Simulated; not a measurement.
# What other settings do to the phonons of YbB2 (P6/mmm), part 2 of 2

Aim: a phonon run on YbB2 (P6/mmm) at the usual settings, then tests of other inputs against it.

DFT PBEsol, scalar-relativistic, plane waves, PAW.

So far, highest frequency on the path or at a solved wavevector (cm⁻¹): step 3 (response at finite wavevector) 659.

## Step 5: Test: listed wavevectors

The change under test: listed wavevectors. Wavevectors can be solved one by one, with no interpolation.

The input, input.yaml:

```yaml
crystal:
  lattice:
    - [3.1965527473, 0.0, 0.0]
    - [-1.5982763736, 2.7682958837, 0.0]
    - [0.0, 0.0, 3.7877156602]
  atoms:
    - { symbol: Yb, position: [0.0, 0.0, 0.0] }
    - { symbol: B, position: [0.3333333333, 0.6666666667, 0.5] }
    - { symbol: B, position: [0.6666666667, 0.3333333333, 0.5] }
kpoints:
  mp_grid: { grid: [15, 15, 12] }
hamiltonian:
  xc: pbesol
scf:
  occupations: { method: methfessel_paxton, width: 0.2 }
output:
  eigenvalues: true
phonons:
  method: dfpt
  qpoints: [[0.5, 0, 0], [0.5, 0.5, 0], [0.25, 0, 0]]
```

On the command line:

```sh
$ dft run input.yaml --threads 8 --pin off --max-ram 14336MiB --backend cpu --events-out ev --progress --plain --runs-dir out
```

Numbers of over 12 decimals in the logs are rounded to 6 here.

Log:

```text
Warning: the 15x15x12 k mesh does not hold 3 of the 3 requested q, among them q = (0.5, 0, 0) of phonons.qpoints (the mesh's divisions times q: (7.5, 0, 0)), which it misses, and the deck smears. If the converged state has partly filled bands (fractional occupations, or a band filled at one k or k + q and empty at another: a metal; a gapped crystal whose smearing reaches a band edge, as Fermi-Dirac does for a gap under about twenty widths; or one whose k mesh leaves the Fermi level beyond a band edge at some k + q) the run will refuse this, after the SCF or at the pair pass of the first q whose k + q partners show such bands. [rest of the remark cut]
Warning: the 15x15x12 k mesh does not hold 3 of the 3 requested q, among them q = (0.5, 0, 0) of phonons.qpoints (the mesh's divisions times q: (7.5, 0, 0)), which it misses. Where each spin channel of the converged state fills one whole number of bands, its own, at every k and k + q (a gapped crystal under scf.occupations.method: fixed, without spin polarisation, is such a state), the run solves such a q all the sam [...]
zone centre: on kpoints.mp_grid the ground state, and the responses unless they are solved on pairs of k-points, stand on 448 of the mesh's 2700 k-points, reduced under 8 symmetry operations, with k and −k counted as one. Each operation leaves every solved displacement unchanged or reverses it
Engine: dft, x86_64-unknown-linux-gnu
Pseudopotentials: kind: paw
Pseudopotential: Yb, paw, valence charge 24, recommended cutoff 420 eV (normal), Yb.paw
Pseudopotential: B, paw, valence charge 3, recommended cutoff 420 eV (normal), B.paw
Functional definition: PBEsol
  exchange = pbesol_x
  correlation = pbesol_c
Crystal: 3 atoms, lattice volume = 33.518 Å³
Basis set: ecut = 420 eV (smoothed over ±3.0 %; plane waves to 437.0 eV, density to 1747.9 eV), 721 PW (Γ), exchange–correlation on 48×48×54 points (8 copies of the dense FFT grid, shifted against one another)
Bands: 19, of which v1, the nominal top of the filled ones, is band 15 counted from 1 (14 counted from 0)
Symmetry: 24 space group operations
k-points: 448 of 2700 (irreducible under 8 space group operations)
Non-local potential: Yb, projectors of the file, l = 0: 3, l = 1: 2, l = 2: 2, l = 3: 3
Non-local potential: B, projectors of the file, l = 0: 2, l = 1: 2, l = 2: 1
PAW form: soft (Blöchl's): semilocal exchange-correlation on the pseudo side does not see the compensation charge
PAW frozen core: Yb, regenerated for the run's functional, and the local potential with it (the file was generated under x = pbe(κ = 0.804, μ = 0.219515), c = pbe(β = 0.066725))
PAW frozen core: B, regenerated for the run's functional, and the local potential with it (the file was generated under x = pbe(κ = 0.804, μ = 0.219515), c = pbe(β = 0.066725))
[...]
SCF iter  13: F=—  HF=-13983.223687 eV  |F-HF|=—  |Δ(HF+E_count)|=   5.26e-7  S|Δr|=    0.00e0  Δρ=5.88e-6  dr2=1.16e-8  ethr=6.56e-9  ⟨swp⟩=1.5  Hψ=10372  notcnv=0
SCF iter  14: F=—  HF=-13983.223687 eV  |F-HF|=—  |Δ(HF+E_count)|=   6.48e-9  S|Δr|=    0.00e0  Δρ=2.24e-6  dr2=1.15e-9  ethr=3.85e-11  ⟨swp⟩=2.9  Hψ=20050  notcnv=0
SCF iter  15: F=—  HF=-13983.223687 eV  |F-HF|=—  |Δ(HF+E_count)|=  8.19e-11  S|Δr|=    0.00e0  Δρ=1.54e-6  dr2=7.96e-10  ethr=3.85e-12  ⟨swp⟩=2.3  Hψ=15958  notcnv=0
SCF iter  16: F=—  HF=-13983.223687 eV  |F-HF|=—  |Δ(HF+E_count)|=  8.73e-11  S|Δr|=    0.00e0  Δρ=5.26e-7  dr2=1.01e-10  ethr=2.65e-12  ⟨swp⟩=1.0  Hψ=8511  notcnv=0
SCF iter  17: F=-13983.223687 eV  HF=-13983.223687 eV  |F-HF|=3.64e-12  |Δ(HF+E_count)|=  3.64e-12  S|Δr|=    0.00e0  Δρ=1.07e-7  dr2=2.78e-12  ethr=1.00e-12  ⟨swp⟩=7.6  Hψ=57957  notcnv=0
SCF 1 converged in 17 iterations: F = -13983.223687 eV  dr2 = 2.78e-12
[...]
DFPT response loops at Γ: preconditioner auto → Kerker (q_TF=auto, 2.678 Å⁻¹) (partly filled bands, converged f_vac=0.000); β = 1.00, the filter's whole step (`scf.mixing.beta` (0.50) is not read by the response loops under this deck's `scf.mixing.preconditioner`; to damp them name `kerker` or `kerker_dos`, under which they read `scf.mixing.beta`, and type it under 1.00, their step now; both keys bind the ground state too); Broyden in place of MSR1
Step failed. What follows is not a result of the run: it is the report of the last solve that finished, which converged after 17 SCF iterations.
Free energy (F): -13983.223687 eV
Harris-Foulkes:  -13983.223687 eV  (|F-HF|=3.64e-12)
Internal energy: -13983.283737 eV  (E = F + TS)
E sigma→0 (E₀):  -13983.238700 eV
Entropy (-TS):   0.060049 eV (20.016 meV/atom)
Fermi energy:    15.195963 eV
--- Per-component energies (eV) ---
  E_band       = 176.027874
  E_kinetic    = 468.094006
  E_local      = -5631.576199  (includes V_loc(G=0)·N_el)
  E_nonlocal   = 548.491626
  E_hartree    = 2474.214936
  E_xc         = -233.773495
  E_vxc        = -289.213207  (∫ρ·V_xc dr)
  E_paw        = -7372.812810  (= ΣΔE_a)
  E_vpaw       = 131.801615  (= ΣTr[D̂ρ^β])
  E_aug_tail   = -0.000002  (compensation charges beyond the density's cutoff)
  E_ewald      = -4237.080415
  E_core_change = 1.158616  (= ΣΔE_core)
  E_smearing   = 0.060049  (= −TS)
  E_closure    = -0.000000  (closes the sum)
  Σ components = -13983.223687   (vs F -13983.223687, Δ=0.00e0)
--- Band table (eV; the first three rows and the last of 448) ---
  k-point 0: bands = [... 11 lower, 14.8138, 14.8716, 14.8716, 14.9075, 15.3421, 21.8262, 21.8262, 21.9991]
  k-point 1: bands = [... 11 lower, 14.8764, 14.9075, 14.9994, 14.9994, 15.7566, 21.3556, 21.3556, 21.6519]
  k-point 2: bands = [... 11 lower, 14.8900, 14.9075, 15.2517, 15.2517, 16.5813, 20.4782, 20.4782, 21.1924]
  k-point 447: bands = [... 11 lower, 14.8572, 14.8811, 14.9150, 14.9740, 15.2659, 21.7367, 22.6574, 23.2337]
End of that report.
Error: the 15x15x12 k mesh cannot serve 3 of the 3 requested q, among them q = (0.5, 0, 0) of phonons.qpoints (the mesh's divisions times q: (7.5, 0, 0)), which it misses, and this state has partly filled bands (fractional occupations, or a band filled at one k or k + q and empty at another: a metal; a gapped crystal whose smearing reaches a band edge, as Fermi-Dirac does for a gap under about twenty widths; or one w [...]
```

Elapsed: 4.9 s, on 8 threads of Intel Xeon Platinum 8488C (Sapphire Rapids), shared host; peak memory 0.97 GiB.

The run ended with an error after its SCF cycle had converged; no result of it is taken.

The program's message: “the 15x15x12 k mesh cannot serve 3 of the 3 requested q, among them q = (0.5, 0, 0) of phonons.qpoints (the mesh's divisions times q: (7.5, 0, 0)), which it misses, and this state has partly filled ba …”

## Step 6: Test: symmetry off

The change under test: symmetry off. The result should not change, only the cost. Against the base run the input also has no q mesh.

input.yaml, as its differences from that of step 5:

```diff
@@ -9,2 +9,3 @@
     - { symbol: B, position: [0.6666666667, 0.3333333333, 0.5] }
+  symmetry: { detect: false }
 kpoints:
@@ -19,2 +20 @@
   method: dfpt
-  qpoints: [[0.5, 0, 0], [0.5, 0.5, 0], [0.25, 0, 0]]
```

Log:

```text
[...]
Crystal: 3 atoms, lattice volume = 33.518 Å³
Basis set: ecut = 420 eV, 661 PW (Γ), exchange–correlation on 48×48×54 points (8 copies of the dense FFT grid, shifted against one another)
Bands: 19, of which v1, the nominal top of the filled ones, is band 15 counted from 1 (14 counted from 0)
Symmetry: 1 space group operations
k-points: 1351 of 2700 (time reversal used)
[...]
SCF iter   1: F=—  HF=-13988.245730 eV  |F-HF|=—  |Δ(HF+E_count)|=         —  Δρ=4.15e-1  dr2=5.64e1  ethr=3.10e-3  ⟨swp⟩=5.0  Hψ=125784  notcnv=0
[...]
SCF iter  16: F=-13983.223725 eV  HF=-13983.223725 eV  |F-HF|=9.09e-12  |Δ(HF+E_count)|=  1.27e-11  S|Δr|=    0.00e0  Δρ=1.21e-7  dr2=3.80e-12  ethr=1.00e-12  ⟨swp⟩=7.1  Hψ=140085  notcnv=0
SCF 1 converged in 16 iterations: F = -13983.223725 eV  dr2 = 3.80e-12
[...]
SCF converged after 16 iterations
[...]
Free energy (F): -13983.223725 eV
[...]
Internal energy: -13983.283774 eV  (E = F + TS)
E sigma→0 (E₀):  -13983.238737 eV
Entropy (-TS):   0.060049 eV (20.016 meV/atom)
Fermi energy:    15.195960 eV
[...]
--- Band table (eV; the first three rows and the last of 1351) ---
  k-point 0: bands = [... 11 lower, 14.8138, 14.8716, 14.8716, 14.9075, 15.3421, 21.8262, 21.8262, 21.9991]
  k-point 1: bands = [... 11 lower, 14.8764, 14.9075, 14.9993, 14.9993, 15.7566, 21.3556, 21.3556, 21.6519]
  k-point 2: bands = [... 11 lower, 14.8900, 14.9075, 15.2516, 15.2516, 16.5812, 20.4782, 20.4782, 21.1924]
  k-point 1350: bands = [... 11 lower, 14.8871, 14.9216, 14.9767, 15.0378, 15.7832, 18.6037, 21.6988, 21.9480]
[...]
k mesh reduced under 1 symmetry operation, with k and −k counted as one. Each operation leaves every solved perturbation unchanged. A smaller set is not used because the run's symmetry group and k mesh have no further operation
  ASR residual: 1.277e-4 → 0.000e0 eV/Å²; symmetrization residual: 2.867e-7 eV/Å²
  ASR residual per site (eV/Å²): 1.28e-4 7.99e-6 8.33e-6
  Γ frequencies (cm⁻¹): 0.00 0.00 0.00 283.32 283.32 352.78 580.96 584.92 584.92
[...]
```

It took 87 s on 8 threads; peak memory 3 GiB.

This step gave:

```yaml
sum_rule_residual_before_enforcement: 1.28e-4 eV/Å²
```

Patterns of degenerate modes are one choice out of their space. Modes at Γ, with each element's share of the kinetic energy:

```tsv
mode	frequency (cm⁻¹)	symmetry	Yb %	B %
1	0.0	acoustic	89	11
2	0.0	acoustic	89	11
3	0.0	acoustic	89	11
4	283.3	E1u	11	89
5	283.3	E1u	11	89
6	352.8	A2u	11	89
7	581.0	B1g	0	100
8	584.9	E2g	0	100
9	584.9	E2g	0	100
```

With symmetry off the modes at Γ move by less than 0.1 cm⁻¹.

## Step 7: Summary of results

```
highest optical mode at the zone centre (no LO-TO term), base         : 585 cm⁻¹
lowest optical zone-centre mode, base                                 : 283 cm⁻¹
highest optical mode at the zone centre (no LO-TO term), symmetry off : 585 cm⁻¹
lowest optical zone-centre mode, symmetry off                         : 283 cm⁻¹
```

In words: Of the tests that ran, the largest move (207.1 cm⁻¹) comes with a larger cell. With a larger cell the modes at Γ move by up to 207.1 cm⁻¹, and the result is not to be trusted. With listed wavevectors the run ended with an error. With symmetry off the modes at Γ move by less than 0.1 cm⁻¹. With no gap, or one that is small against the smearing, the frequencies hang on the k mesh and the smearing, most of all near Kohn anomalies. The phonon runs are without spin polarisation, although Yb often carries a moment. The 4f shell is treated without a U, so valence and screening may be off. Spin-orbit coupling is left out, which can matter for the heavy elements here. These are harmonic frequencies at zero temperature: anharmonic shifts, linewidths and thermal expansion are left out.

[Logs are printed without paths, hosts, clocks, repeated set-up lines and the standing remarks that a program may print on its own settings, such as how far it seeks lower states.]

[Hosts, paths, dates, database ids (printed as entryN), source tags and the programs' standing remarks are cut or masked in the printed files.]
